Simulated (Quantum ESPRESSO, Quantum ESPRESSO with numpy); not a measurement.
# CdF2: deformation potentials from strained cells, part 2 of 2

What does a small strain do to the gap and valleys of CdF2? The cell was relaxed beforehand at this level; its volume lies 4.4 % under that of the starting entry.

Quantum ESPRESSO 7.5; DFT LDA, scalar-relativistic, plane waves, GBRV ultrasoft pseudopotentials.

So far. Step 6 (Ground state of the strained cell: uniform, -1 %): The run ends at a pressure of 4.20 GPa. Step 8 (Ground state of the strained cell: along z, +1 %): The run ends at a pressure of -1.16 GPa.

**10. Ground state of the strained cell: along z, -1 %**

The same strain reversed: the difference of the two runs gives the linear term.

The cell differs from the one that the last finished run ended in (a 3.772 → 3.734 Å, b 3.772 → 3.734 Å, α 60.2 → 59.8°, β 60.2 → 59.8°, γ 59.7 → 60.3°).

File scf.in:

```
&control
   calculation = 'scf'
   prefix = 'x'
   outdir = './tmp'
   pseudo_dir = './pseudo'
   tprnfor = .true.
   tstress = .true.
/
&system
   ibrav = 0
   nat = 3
   ntyp = 2
   ecutwfc = 45.0
   ecutrho = 270.0
   occupations = 'fixed'
   nbnd = 15
/
&electrons
   conv_thr = 1.0d-10
   mixing_beta = 0.7
   electron_maxstep = 100
/
ATOMIC_SPECIES
 Cd    112.4140  Cd.upf
 F      18.9984  F.upf
CELL_PARAMETERS angstrom
     0.000000000    2.653749197    2.627211705
     2.653749197    0.000000000    2.627211705
     2.653749197    2.653749197    0.000000000
ATOMIC_POSITIONS crystal
 Cd     0.000000000   0.000000000   0.000000000
 F      0.250000000   0.250000000   0.250000000
 F      0.750000000   0.750000000   0.750000000
K_POINTS automatic
 6 6 6 0 0 0
```

Run with:

```
> OMP_NUM_THREADS=1 mpirun -n 4 pw.x -nk 4 -in scf.in > scf.out
```

The log of the run:

```text
[banner, memory and clock lines left out]
Program PWSCF v.7.5

     Message from routine setup:
     using ibrav=0 with symmetry is DISCOURAGED, use correct ibrav instead

     G-vector sticks info

     bravais-lattice index     =            0
     lattice parameter (alat)  =       7.0567  a.u.
     unit-cell volume          =     249.7132 (a.u.)^3
     number of atoms/cell      =            3
     number of atomic types    =            2
     number of electrons       =        26.00
[...]
Total force =     0.000000     Total SCF correction =     0.000000

     Computing stress (Cartesian axis) and pressure

     negative rho (up, down):  2.071E-02 0.000E+00
          total   stress  (Ry/bohr**3)                   (kbar)     P=       13.84
   0.00006767  -0.00000000   0.00000000            9.95       -0.00        0.00
  -0.00000000   0.00006767   0.00000000           -0.00        9.95        0.00
  -0.00000000   0.00000000   0.00014689           -0.00        0.00       21.61

     XML data file, charge density, pseudopotentials, collected wavefunctions
[key lines of the parts left out:]
!    total energy              =    -211.79224872 Ry
convergence has been achieved in   9 iterations
```

Wall time 3.7 s (4 MPI ranks of Arm Neoverse V1, shared host); peak memory 0.31 GiB.

The run ends at a pressure of 1.38 GPa.

**11. Strained cell: along z, -1 %**

File bands.in:

```
&control
  verbosity = 'high'
   calculation = 'bands'
   prefix = 'x'
   outdir = './tmp'
   pseudo_dir = './pseudo'
/
&system
  nbnd = 19
   ibrav = 0
   nat = 3
   ntyp = 2
   ecutwfc = 45.0
   ecutrho = 270.0
   occupations = 'fixed'
/
&electrons
  diago_full_acc = .true.
  diago_thr_init = 1.0d-9
   conv_thr = 1.0d-10
   mixing_beta = 0.7
   electron_maxstep = 100
/
ATOMIC_SPECIES
 Cd    112.4140  Cd.upf
 F      18.9984  F.upf
CELL_PARAMETERS angstrom
     0.000000000    2.653749197    2.627211705
     2.653749197    0.000000000    2.627211705
     2.653749197    2.653749197    0.000000000
ATOMIC_POSITIONS crystal
 Cd     0.000000000   0.000000000   0.000000000
 F      0.250000000   0.250000000   0.250000000
 F      0.750000000   0.750000000   0.750000000
K_POINTS crystal
 4
   0.000000000  0.000000000  0.000000000 1
  -0.250000309  0.500000000  0.249999691 1
   0.500000000 -0.250000309  0.249999691 1
  -0.250000309  0.249999691  0.500000000 1
```

Run with:

```
> OMP_NUM_THREADS=1 mpirun -n 4 pw.x -nk 4 -in bands.in > bands.out
```

The log of the run:

```text
[banner, memory and clock lines left out]
Program PWSCF v.7.5

     Atomic positions and unit cell read from directory:
     ./tmp/x.save/

     Message from routine setup:
     using ibrav=0 with symmetry is DISCOURAGED, use correct ibrav instead

     G-vector sticks info

     bravais-lattice index     =            0
     lattice parameter (alat)  =       7.0567  a.u.
     unit-cell volume          =     249.7132 (a.u.)^3
     number of atoms/cell      =            3
     number of atomic types    =            2
     number of electrons       =        26.00
[...]
17.6588  22.7042  25.0615

          k = 0.7036-0.3518 0.0000 (  1252 PWs)   bands (ev):

   -14.9622 -14.9333  -0.0910   0.2609   0.5270   0.6595   0.6658   1.5131
[...]
16.8870  21.4796  24.3826

          k =-0.3518 0.7036 0.0000 (  1252 PWs)   bands (ev):

[...]
16.8870  21.4796  24.3826

          k = 0.7036 0.0000-0.3553 (  1248 PWs)   bands (ev):

   -14.9487 -14.9487  -0.0858   0.2943   0.5011   0.6817   0.6817   1.4726
     2.4382   3.4519   3.4519   4.3398   5.1367  13.3780  16.3024  16.9080
    16.9080  21.5913  24.4926

     XML data file, pseudopotentials, collected wavefunctions
```

Elapsed: 1.1 s, on 4 MPI ranks; peak memory 0.31 GiB.

From the highest filled level of the list; bands 1 to 13 are filled. Levels at the listed points:

| k1 | k2 | k3 | band 11 (eV) | band 12 (eV) | band 13 (eV) | band 14 (eV) | band 15 (eV) | band 16 (eV) |
| --- | --- | --- | --- | --- | --- | --- | --- | --- |
| 0 | 0 | 0 | -0.4011 | -0.3685 | -0.3685 | 2.943 | 12.49 | 12.51 |
| -0.25 | 0.5 | 0.25 | -1.682 | -0.7663 | 0 | 8.225 | 11.22 | 11.71 |
| 0.5 | -0.25 | 0.25 | -1.682 | -0.7663 | 0 | 8.225 | 11.22 | 11.71 |
| -0.25 | 0.25 | 0.5 | -1.694 | -0.8059 | -0.009 | 8.232 | 11.16 | 11.76 |

**12. Ground state of the strained cell: shear along [111], +1 %**

A shear along [111] gives the trigonal potential and C44. The ions follow it, since the sublattices can shift against each other.

The cell differs from the one that the last finished run ended in (a 3.734 → 3.791 Å, b 3.734 → 3.791 Å, c 3.753 → 3.791 Å, α 59.8 → 58.7°, β 59.8 → 58.7°, γ 60.3 → 58.7°).

File relax.in:

```
&control
   calculation = 'relax'
   prefix = 'x'
   outdir = './tmp'
   pseudo_dir = './pseudo'
   tprnfor = .true.
   tstress = .true.
   forc_conv_thr = 1.5d-04
   etot_conv_thr = 1.0d-06
   nstep = 40
/
&system
   ibrav = 0
   nat = 3
   ntyp = 2
   ecutwfc = 45.0
   ecutrho = 270.0
   occupations = 'fixed'
   nbnd = 15
/
&electrons
   conv_thr = 1.0d-10
   mixing_beta = 0.7
   electron_maxstep = 100
/
&ions
/
ATOMIC_SPECIES
 Cd    112.4140  Cd.upf
 F      18.9984  F.upf
CELL_PARAMETERS angstrom
     0.053074984    2.680286689    2.680286689
     2.680286689    0.053074984    2.680286689
     2.680286689    2.680286689    0.053074984
ATOMIC_POSITIONS crystal
 Cd     0.000000000   0.000000000   0.000000000
 F      0.250000000   0.250000000   0.250000000
 F      0.750000000   0.750000000   0.750000000
K_POINTS automatic
 6 6 6 0 0 0
```

Run with:

```
> OMP_NUM_THREADS=1 mpirun -n 4 pw.x -nk 4 -in relax.in > relax.out
```

The log of the run:

```text
[banner, memory and clock lines left out]
Program PWSCF v.7.5

     Message from routine setup:
     using ibrav=0 with symmetry is DISCOURAGED, use correct ibrav instead

     G-vector sticks info

     bravais-lattice index     =            0
     lattice parameter (alat)  =       7.1637  a.u.
     unit-cell volume          =     252.1603 (a.u.)^3
     number of atoms/cell      =            3
     number of atomic types    =            2
     number of electrons       =        26.00
[...]
bfgs converged in   6 scf cycles and   5 bfgs steps
     (criteria: energy <  1.0E-06 Ry, force <  1.5E-04 Ry/Bohr)

     End of BFGS Geometry Optimization

     Final energy             =    -211.7921908113 Ry

     File ./tmp/x.bfgs deleted, as requested
Begin final coordinates

ATOMIC_POSITIONS (crystal)
[...]
F                0.2487949489        0.2487949489        0.2487949489
F                0.7512050511        0.7512050511        0.7512050511
End final coordinates

     XML data file, charge density, pseudopotentials, collected wavefunctions
[key lines of the parts left out:]
!    total energy              =    -211.79219081 Ry
convergence has been achieved in   6 iterations
```

Wall time 12 s (4 MPI ranks); peak memory 0.31 GiB.

The relaxation ends 0.3 meV an atom lower, with a largest force of 2.1e-5 eV/Å.

**13. Strained cell: shear along [111], +1 %**

Edit bands.in of step 11 so:

```diff
@@ -27,9 +27,9 @@
 CELL_PARAMETERS angstrom
-     0.000000000    2.653749197    2.627211705
-     2.653749197    0.000000000    2.627211705
-     2.653749197    2.653749197    0.000000000
+     0.053074984    2.680286689    2.680286689
+     2.680286689    0.053074984    2.680286689
+     2.680286689    2.680286689    0.053074984
 ATOMIC_POSITIONS crystal
  Cd     0.000000000   0.000000000   0.000000000
- F      0.250000000   0.250000000   0.250000000
- F      0.750000000   0.750000000   0.750000000
+ F      0.248794949   0.248794949   0.248794949
+ F      0.751205051   0.751205051   0.751205051
 K_POINTS crystal
```

Run with:

```
> OMP_NUM_THREADS=1 mpirun -n 4 pw.x -nk 4 -in bands.in > bands.out
```

The log of the run:

```text
[banner, memory and clock lines left out]
Program PWSCF v.7.5

     Atomic positions and unit cell read from directory:
     ./tmp/x.save/

     Message from routine setup:
     using ibrav=0 with symmetry is DISCOURAGED, use correct ibrav instead

     G-vector sticks info

     bravais-lattice index     =            0
     lattice parameter (alat)  =       7.1637  a.u.
     unit-cell volume          =     252.1603 (a.u.)^3
     number of atoms/cell      =            3
     number of atomic types    =            2
     number of electrons       =        26.00
[...]
17.6618  22.4738  24.9698

          k = 0.7179-0.3643-0.0035 (  1274 PWs)   bands (ev):

   -15.0556 -15.0410  -0.1943   0.1671   0.3725   0.5078   0.5651   1.3711
[...]
16.7050  21.2742  24.2097

          k =-0.3643 0.7179-0.0035 (  1274 PWs)   bands (ev):

[...]
16.7050  21.2742  24.2097

          k = 0.7179-0.0035-0.3643 (  1274 PWs)   bands (ev):

   -15.0556 -15.0410  -0.1943   0.1671   0.3725   0.5078   0.5651   1.3711
     2.2960   3.2940   3.3658   4.2449   4.9981  13.1483  16.1788  16.6282
    16.7050  21.2742  24.2097

     XML data file, pseudopotentials, collected wavefunctions
```

Elapsed: 1.1 s, on 4 MPI ranks; peak memory 0.31 GiB.

From the highest filled level of the list; bands 1 to 13 are filled. Levels at the listed points:

| k1 | k2 | k3 | band 11 (eV) | band 12 (eV) | band 13 (eV) | band 14 (eV) | band 15 (eV) | band 16 (eV) |
| --- | --- | --- | --- | --- | --- | --- | --- | --- |
| 0 | 0 | 0 | -0.4728 | -0.3532 | -0.3532 | 2.914 | 12.1 | 12.66 |
| -0.25 | 0.5 | 0.25 | -1.632 | -0.7533 | 0 | 8.15 | 11.18 | 11.63 |
| 0.5 | -0.25 | 0.25 | -1.632 | -0.7533 | 0 | 8.15 | 11.18 | 11.63 |
| -0.25 | 0.25 | 0.5 | -1.632 | -0.7533 | 0 | 8.15 | 11.18 | 11.63 |

**14. Ground state of the strained cell: shear along [111], -1 %**

The same strain reversed: the difference of the two runs gives the linear term.

The cell differs from the one that the last finished run ended in (a 3.791 → 3.716 Å, b 3.791 → 3.716 Å, c 3.791 → 3.716 Å, α 58.7 → 61.3°, β 58.7 → 61.3°, γ 58.7 → 61.3°).

Edit relax.in of step 12 so:

```diff
@@ -31,5 +31,5 @@
 CELL_PARAMETERS angstrom
-     0.053074984    2.680286689    2.680286689
-     2.680286689    0.053074984    2.680286689
-     2.680286689    2.680286689    0.053074984
+    -0.053074984    2.627211705    2.627211705
+     2.627211705   -0.053074984    2.627211705
+     2.627211705    2.627211705   -0.053074984
 ATOMIC_POSITIONS crystal
```

Run with:

```
> OMP_NUM_THREADS=1 mpirun -n 4 pw.x -nk 4 -in relax.in > relax.out
```

The log of the run:

```text
[banner, memory and clock lines left out]
Program PWSCF v.7.5

     Message from routine setup:
     using ibrav=0 with symmetry is DISCOURAGED, use correct ibrav instead

     G-vector sticks info

     bravais-lattice index     =            0
     lattice parameter (alat)  =       7.0219  a.u.
     unit-cell volume          =     252.1593 (a.u.)^3
     number of atoms/cell      =            3
     number of atomic types    =            2
     number of electrons       =        26.00
[...]
bfgs converged in   6 scf cycles and   5 bfgs steps
     (criteria: energy <  1.0E-06 Ry, force <  1.5E-04 Ry/Bohr)

     End of BFGS Geometry Optimization

     Final energy             =    -211.7921741997 Ry

     File ./tmp/x.bfgs deleted, as requested
Begin final coordinates

ATOMIC_POSITIONS (crystal)
[...]
F                0.2515212135        0.2515212135        0.2515212135
F                0.7484787865        0.7484787865        0.7484787865
End final coordinates

     XML data file, charge density, pseudopotentials, collected wavefunctions
[key lines of the parts left out:]
!    total energy              =    -211.79217420 Ry
convergence has been achieved in   6 iterations
```

Run time: 14 s. Hardware: 4 MPI ranks; peak memory 0.31 GiB; 57 s of CPU time.

The relaxation ends 0.5 meV an atom lower, with a largest force of 7.2e-5 eV/Å.

**15. Strained cell: shear along [111], -1 %**

Edit bands.in of step 13 so:

```diff
@@ -27,9 +27,9 @@
 CELL_PARAMETERS angstrom
-     0.053074984    2.680286689    2.680286689
-     2.680286689    0.053074984    2.680286689
-     2.680286689    2.680286689    0.053074984
+    -0.053074984    2.627211705    2.627211705
+     2.627211705   -0.053074984    2.627211705
+     2.627211705    2.627211705   -0.053074984
 ATOMIC_POSITIONS crystal
  Cd     0.000000000   0.000000000   0.000000000
- F      0.248794949   0.248794949   0.248794949
- F      0.751205051   0.751205051   0.751205051
+ F      0.251521214   0.251521214   0.251521214
+ F      0.748478786   0.748478786   0.748478786
 K_POINTS crystal
```

Run with:

```
> OMP_NUM_THREADS=1 mpirun -n 4 pw.x -nk 4 -in bands.in > bands.out
```

The log of the run:

```text
[banner, memory and clock lines left out]
Program PWSCF v.7.5

     Atomic positions and unit cell read from directory:
     ./tmp/x.save/

     Message from routine setup:
     using ibrav=0 with symmetry is DISCOURAGED, use correct ibrav instead

     G-vector sticks info

     bravais-lattice index     =            0
     lattice parameter (alat)  =       7.0219  a.u.
     unit-cell volume          =     252.1593 (a.u.)^3
     number of atoms/cell      =            3
     number of atomic types    =            2
     number of electrons       =        26.00
[...]
17.8624  22.4751  24.9694

          k = 0.6967-0.3431 0.0035 (  1276 PWs)   bands (ev):

   -15.0567 -15.0391  -0.1941   0.1674   0.3693   0.5191   0.5568   1.3711
[...]
16.7077  21.2733  24.2083

          k =-0.3431 0.6967 0.0035 (  1276 PWs)   bands (ev):

[...]
16.7077  21.2733  24.2083

          k = 0.6967 0.0035-0.3431 (  1276 PWs)   bands (ev):

   -15.0567 -15.0391  -0.1941   0.1674   0.3693   0.5191   0.5568   1.3711
     2.2960   3.2961   3.3637   4.2454   4.9984  13.1474  16.1792  16.6244
    16.7077  21.2733  24.2083

     XML data file, pseudopotentials, collected wavefunctions
```

The job ended after 1.2 s (4 MPI ranks; peak memory 0.31 GiB).

From the highest filled level of the list; bands 1 to 13 are filled. Levels at the listed points:

| k1 | k2 | k3 | band 11 (eV) | band 12 (eV) | band 13 (eV) | band 14 (eV) | band 15 (eV) | band 16 (eV) |
| --- | --- | --- | --- | --- | --- | --- | --- | --- |
| 0 | 0 | 0 | -0.4299 | -0.4299 | -0.3214 | 2.914 | 12.28 | 12.28 |
| -0.25 | 0.5 | 0.25 | -1.635 | -0.7529 | 0 | 8.149 | 11.18 | 11.63 |
| 0.5 | -0.25 | 0.25 | -1.635 | -0.7529 | 0 | 8.149 | 11.18 | 11.63 |
| -0.25 | 0.25 | 0.5 | -1.635 | -0.7529 | 0 | 8.149 | 11.18 | 11.63 |

**16. Deformation potentials**

Levels of different cells share no zero. Differences between bands need none; single edges are taken against the potential at the nuclei.

This step: DFT LDA, scalar-relativistic, plane waves, GBRV ultrasoft pseudopotentials (Quantum ESPRESSO with numpy post-processing).

Numbers from this step:

* bulk modulus: 127.6 GPa
* conduction volume potential: -4.605 eV, from the electrostatic potential at the nuclei
* valence volume potential: -1.12 eV, from the electrostatic potential at the nuclei
* C11: 203.9 GPa
* C12: 88.9 GPa
* C44: 25.9 GPa
* effective acoustic potentials: 4.61 eV, electrons, as the scattering model takes them: the volume part, with a shear part where a uniaxial potential or b and d were obtained; below cubic symmetry the r.m.s. over the strain directions that were run, each counted once
* volume deformation potential of the gap: -3.486 eV, dE_gap/dlnV
* pressure coefficient of the gap: 27.3 meV/GPa

Central differences at +-0.01; hydro per unit volume strain; trig: xy = yz = xz; mean over a degenerate set; potential at the nuclei: smooth potential under a Gaussian of 0.2 Å, mean over atoms; neither reference gives absolute potentials. Deformation, by row:

| strain | band | point | kx (Å⁻¹) | ky (Å⁻¹) | kz (Å⁻¹) | dE/d(strain), from the electrostatic potential at the nuclei (eV) | the same from the deepest semicore band (eV) | lowest branch less the mean (eV) | highest branch less the mean (eV) |
| --- | --- | --- | --- | --- | --- | --- | --- | --- | --- |
| hydro | conduction | Γ | 0 | 0 | 0 | -4.605 | - | - | - |
| hydro | valence | W | 0 | 0.592 | 1.184 | -1.12 | - | - | - |
| zz | conduction | Γ | 0 | 0 | 0 | -4.604 | - | - | - |
| zz | valence | W | 0 | 0.592 | 1.184 | -1.411 | - | - | - |
| zz | valence | W | 0 | 1.184 | 0.592 | -0.542 | - | - | - |
| trig | conduction | Γ | 0 | 0 | 0 | 0.024 | - | - | - |
| trig | valence | W | 0 | 0.592 | 1.184 | -0.009 | - | - | - |

One per cent more volume, by uniform scaling, moves the gap of 2.91 eV by -35 meV.

**17. Results**

| Quantity | Value |
| --- | --- |
| bulk modulus | 127.6 GPa |
| conduction volume potential | -4.605 eV, from the electrostatic potential at the nuclei |
| valence volume potential | -1.12 eV, from the electrostatic potential at the nuclei |
| C11 | 203.9 GPa |
| C12 | 88.9 GPa |
| C44 | 25.9 GPa |
| effective acoustic potentials | 4.61 eV, electrons, as the scattering model takes them: the volume part, with a shear part where a uniaxial potential or b and d were obtained; below cubic symmetry the r.m.s. over the strain directions that were run, each counted once |
| volume deformation potential of the gap | -3.486 eV, dE_gap/dlnV |
| pressure coefficient of the gap | 27.3 meV/GPa |

In words: The gap changes by -3.49 eV per unit of uniform volume strain, and by 27 meV per GPa of hydrostatic pressure. Uniform shrinking of the cell opens the gap. Differences between bands need no reference. Shifts of a single edge depend on the reference, and the one used here is not absolute. Spin–orbit coupling is left out, which can shift and split bands of the heavier elements.

[Launcher and loader lines and one remark on files are left out of these logs.]

[Logs are printed without paths, hosts, clocks, repeated set-up lines and the standing remarks that a program may print on its own settings, such as how far it seeks lower states.]

[Hosts, paths, dates, database ids (printed as entryN), source tags and the programs' standing remarks are cut or masked in the printed files.]
